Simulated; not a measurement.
# Sb_O (−1) in a 48-atom cell of ThGeO4 (I4_1/amd), part 3 of 3

One charge state (−1) of a substitutional impurity in ThGeO4 (I4_1/amd), run in a cell of 48 host atoms with 1 O taken out and 1 Sb put in.

Plane-wave PAW DFT, r2SCAN; relaxation and single points of a defect supercell at fixed charge in a uniform background.

So far. Step 3 (Single point on the relaxed structure): Under r2SCAN at the first k-point of a 2×2×2 shifted mesh, the highest filled state is spread over 4 of 48 atoms, and the lowest empty one, 2.65 eV above it, is spread over 21 of 48 atoms.

## Step 5: A variation

Level of this step: plane-wave PAW DFT, r2SCAN; relaxation of a defect supercell at fixed charge, one choice changed.

The first relaxation is repeated from another random start, with a change in its input.

qm1.try1/input.yaml reads:

```yaml
crystal:
  lattice:
    - [0.0, 7.25863161, 6.55568554]
    - [7.25863161, 0.0, 6.55568554]
    - [7.25863161, 7.25863161, 0.0]
  atoms:
    - { symbol: Th, position: [0.0, 0.0, 0.5] }
    - { symbol: Th, position: [0.25, 0.25, 0.75] }
[... 2 atom lines left out ...]
    - { symbol: Th, position: [0.125, 0.625, 0.375] }
[... 9 atom lines left out ...]
    - { symbol: Ge, position: [0.5, 0.5, 0.5] }
[... 3 atom lines left out ...]
    - { symbol: O, position: [0.50240016, 0.32064224, 0.67935776] }
[... 1 atom line left out ...]
    - { symbol: O, position: [0.12740016, 0.44564224, 0.87259984] }
    - { symbol: O, position: [0.37740016, 0.69564224, 0.12259984] }
[... 2 atom lines left out ...]
    - { symbol: O, position: [0.19564224, 0.87740016, 0.30435776] }
    - { symbol: O, position: [0.44564224, 0.12740016, 0.55435776] }
[... 3 atom lines left out ...]
    - { symbol: O, position: [0.32064224, 0.50240016, 0.49759984] }
[... 3 atom lines left out ...]
    - { symbol: O, position: [0.49759984, 0.67935776, 0.50240016] }
[... 6 atom lines left out ...]
    - { symbol: O, position: [0.05435776, 0.37259984, 0.62740016] }
[... 5 atom lines left out ...]
    - { symbol: O, position: [0.67935776, 0.49759984, 0.32064224] }
    - { symbol: O, position: [0.92935776, 0.74759984, 0.57064224] }
  supercell: [1, 1, 1]
  defects: [{ substitution: { at: 29, symbol: Sb } }]
total_charge: -1
basis:
  ecutwfc: 500
  xc_grid: 2
hamiltonian:
  xc: r2scan
kpoints:
  mp_grid: { grid: [1, 1, 1] }
scf:
  occupations: { method: fixed }
  max_iter: 60
output:
  forces: true
  charged_corrections:
    epsilon: [3.93, 3.93, 4.27]
    static_epsilon: [14.55, 14.55, 13.71]
    defect_position: [0.320642, 0.5024, 0.4976]
relax:
  f_tol: 0.2
  max_steps: 40
  random_displacement: { amplitude: 0.05, seed: 8168 }
```

Run with:

```bash
dft run input.yaml --threads 4 --pin off --max-ram 7536MiB --backend cpu --events-out ev --progress --plain --runs-dir out
```

Numbers of over 12 decimals in the logs are rounded to 6 here.

Output:

```text
[...]
Crystal: 48 atoms, lattice volume = 690.808 Å³
Basis set: ecut = 500 eV, 17567 PW (Γ), exchange–correlation on 144×144×150 points (8 copies of the dense FFT grid, shifted against one another)
Bands: 253, of which v1, the nominal top of the filled ones, is band 205 counted from 1 (204 counted from 0)
Symmetry: 1 space group operations
k-points: 1
[...]
SCF iter   1: F=—  HF=-164533.954612 eV  |F-HF|=—  |Δ(HF+E_count)|=         —  Δρ=1.07e-2  dr2=1.51e0  dr2_τ=2.48e0  ethr=1.77e-3  ⟨swp⟩=5.0  Hψ=900  notcnv=0  defer=44
[...]
SCF iter   7: F=-164534.893015 eV  HF=-164534.893016 eV  |F-HF|=6.25e-7  |Δ(HF+E_count)|=   6.65e-6  Δρ=2.99e-5  dr2=5.81e-6  dr2_τ=4.95e-7  ethr=1.63e-8  ⟨swp⟩=5.0  Hψ=834  notcnv=0
SCF 1 converged in 7 iterations: F = -164534.893015 eV  dr2 = 5.81e-6
[...]
relax step   1: F+E_penalty+E_count = -164534.89301531 eV  Δ(F+E_penalty+E_count) = +0.000e0 eV  max|allowed force component| = 2.476e1 eV/Å  Δτ_max = 0.0000 Å  (7 SCF iters, dr2 threshold 1.00e-4 eV, accepted)
[...]
relax step   2: F+E_penalty+E_count = -164542.71782989 eV  Δ(F+E_penalty+E_count) = -7.825e0 eV  max|allowed force component| = 8.053e0 eV/Å  Δτ_max = 0.1947 Å  (6 SCF iters, dr2 threshold 1.00e-4 eV, accepted)
[...]
relax step   5: F+E_penalty+E_count = -164548.07982757 eV  Δ(F+E_penalty+E_count) = -4.443e-1 eV  max|allowed force component| = 4.461e-1 eV/Å  Δτ_max = 0.1963 Å  (6 SCF iters, dr2 threshold 5.28e-5 eV, accepted)
[...]
atom   5  Th    -0.03652861     0.02432531     0.01491638
  [... 9 atoms left out ...]
  atom  15  Ge     0.03732804     0.05356472     0.01435278
  [... 3 atoms left out ...]
  atom  19  O      0.00369553    -0.00166100    -0.01102154
  [... 1 atom left out ...]
  atom  21  O     -0.02430214    -0.00642767     0.00089190
  atom  22  O      0.01089252     0.00521981    -0.02694392
  [... 7 atoms left out ...]
  atom  30  Sb     0.01440549    -0.13648472    -0.03617163
  [... 3 atoms left out ...]
  atom  34  O     -0.00130326     0.00021795    -0.01506221
  [... 6 atoms left out ...]
  atom  41  O     -0.00803309     0.02213821     0.01491143
  [... 5 atoms left out ...]
  atom  47  O      0.01654329     0.01342346    -0.00394162
  [... 1 atom left out ...]
  max |Σ_I F_I| component: 6.43e-4 eV/Å
[...]
--- Band table (eV) ---
[...]
--- Relaxed structure (19 steps of the walk, 17 accepted, 0 SCFs on fresh bases) ---
  F+E_penalty+E_count = -164549.25030419 eV   max|allowed force component| = 1.365e-1 eV/Å
  atoms:
    - { symbol: Th, position: [-0.008739, 0.006372, 0.504726] }
    - { symbol: Th, position: [0.251612, 0.239942, 0.756064] }
    [... 2 atoms left out ...]
    - { symbol: Th, position: [0.093213, 0.645409, 0.373084] }
    [... 9 atoms left out ...]
    - { symbol: Ge, position: [0.546833, 0.480432, 0.504732] }
    [... 3 atoms left out ...]
    - { symbol: O, position: [0.495491, 0.325276, 0.703865] }
    [... 1 atom left out ...]
    - { symbol: O, position: [0.121014, 0.447950, 0.867899] }
    - { symbol: O, position: [0.337580, 0.741447, 0.082284] }
    [... 7 atoms left out ...]
    - { symbol: Sb, position: [0.432434, 0.446483, 0.370075] }
    [... 3 atoms left out ...]
    - { symbol: O, position: [0.509981, 0.673750, 0.505737] }
    [... 6 atoms left out ...]
    - { symbol: O, position: [0.048418, 0.377429, 0.635215] }
    [... 5 atoms left out ...]
    - { symbol: O, position: [0.751553, 0.472763, 0.348753] }
    [... 1 atom left out ...]
[key lines of the parts left out:]
SCF converged after 2 iterations
Free energy (F): -164549.250304 eV
Fermi energy:    9.928044 eV
```

It took 2.9 min on 4 threads of Arm Neoverse V1, shared host; peak memory 1.2 GiB.

What was changed: loose forces. The energy moves by 1.3 meV alone, so this change doesn't matter here.

## Step 6: What came out

| Item | Value |
| --- | --- |
| charge | −1 |
| total moment | none, the run has no spin polarisation |
| energy gained in the first finished relaxation of this state as set up | 13.99 eV, from the randomly displaced start |
| largest displacement from the ideal sites | 1.39 Å |
| neighbours of Sb30 | Ge 2.39, Ge 2.74, O 2.93, Th 2.99, O 3.01, O 3.06, O 3.07 Å |
| move of Sb30 off its site | 1.39 Å |
| highest filled state at the first k-point | spread over 4 of 48 atoms |
| lowest empty state at the first k-point | 2.65 eV above it, spread over 21 of 48 atoms |

In words: At charge −1 the cell relaxes by 13.99 eV from its start (a figure that depends in part on that start) in its first finished relaxation; after the last one (r2SCAN) atoms stand up to 1.39 Å from the ideal sites; at the first k-point the highest filled state is spread over 4 of 48 atoms and the lowest empty one lies 2.65 eV above it. The energy fell by 13.990 eV from the randomly displaced start; against the sites as typed, Sb30 ends farthest off, by 1.39 Å, once the mean shift is taken out. Sb30 ends 1.39 Å from where it was put, so the defect's name tells the start alone. Limits: r2SCAN makes the gap too small and tends to spread out bound carriers; spin–orbit coupling, which can matter with heavy atoms, is left out; force components of up to 0.10 eV/Å remain in a run at the final settings.

[Logs are printed without paths, hosts, clocks, repeated set-up lines and the standing remarks that a program may print on its own settings, such as how far it seeks lower states.]

[Hosts, paths, dates, database ids (printed as entryN), source tags and the programs' standing remarks are cut or masked in the printed files.]

[A defect's name tells the site on which it was built; relaxed atoms can leave that site.]

[For some hosts the program warned that the k-mesh of the response run may be too coarse for force constants and the static dielectric constant; such warnings are not shown here.]
